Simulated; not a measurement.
AlPO4 (I-4), computed twice by G0W0.

```
Al P O
1.0
    -2.51036    2.51036    3.68908
     2.51036   -2.51036    3.68908
     2.51036    2.51036   -3.68908
Al P O
1 1 4
Direct
  0.00000 0.00000 0.00000
  0.75000 0.25000 0.50000
  0.96198 0.59811 0.82492
  0.86295 0.03802 0.63613
  0.77319 0.13705 0.17508
  0.40189 0.22681 0.36387
```

The cell and positions are those that the Materials Project relaxed with its own functionals (PBE, PBE+U or r2SCAN), kept fixed.

The first (start LDA, 4×4×4 mesh, 342 empty bands, screening to 138 eV, PAW set soft_1 files; 1 × NVIDIA H100 80GB HBM3 (shared by 6 runs) with 2 threads of AMD EPYC 7R13 (Zen 3), shared host) gave, on its mesh: starting gap 5.63 eV, G0W0 gap 8.89 eV, RPA ε∞ (mean) 2.09, 43 s.

The second gave: starting gap 5.63 eV, G0W0 gap 8.83 eV, RPA ε∞ (mean) 2.09, 5.3 min.

Question: What was changed in the input? Choose among start, files, mesh, bands and cutoff, frequency model or another key.

Changed: mesh from 4×4×4 to 6×6×6 and frequency model from contour deformation to plasmon pole. The starting gap stayed, which rules out the functional and points to the GW step. Other changes could give like numbers; this is the one that was made.

Limits: not at the basis limit.

[Paths, hosts, dates, memory and timing lines, banners, echoed tables and standing remarks are left out of the program output.]

[Logs are printed without paths, hosts, clocks, repeated set-up lines and the standing remarks that a program may print on its own settings, such as how far it seeks lower states.]

[Runs of the session that timed out or met a known fault of the program may be left out.]

[Cells called generated may have been cut or substituted from an entry of the Crystallography Open Database or the Materials Project.]

[Hosts, paths, dates, database ids (printed as entryN), source tags and the programs' standing remarks are cut or masked in the printed files.]
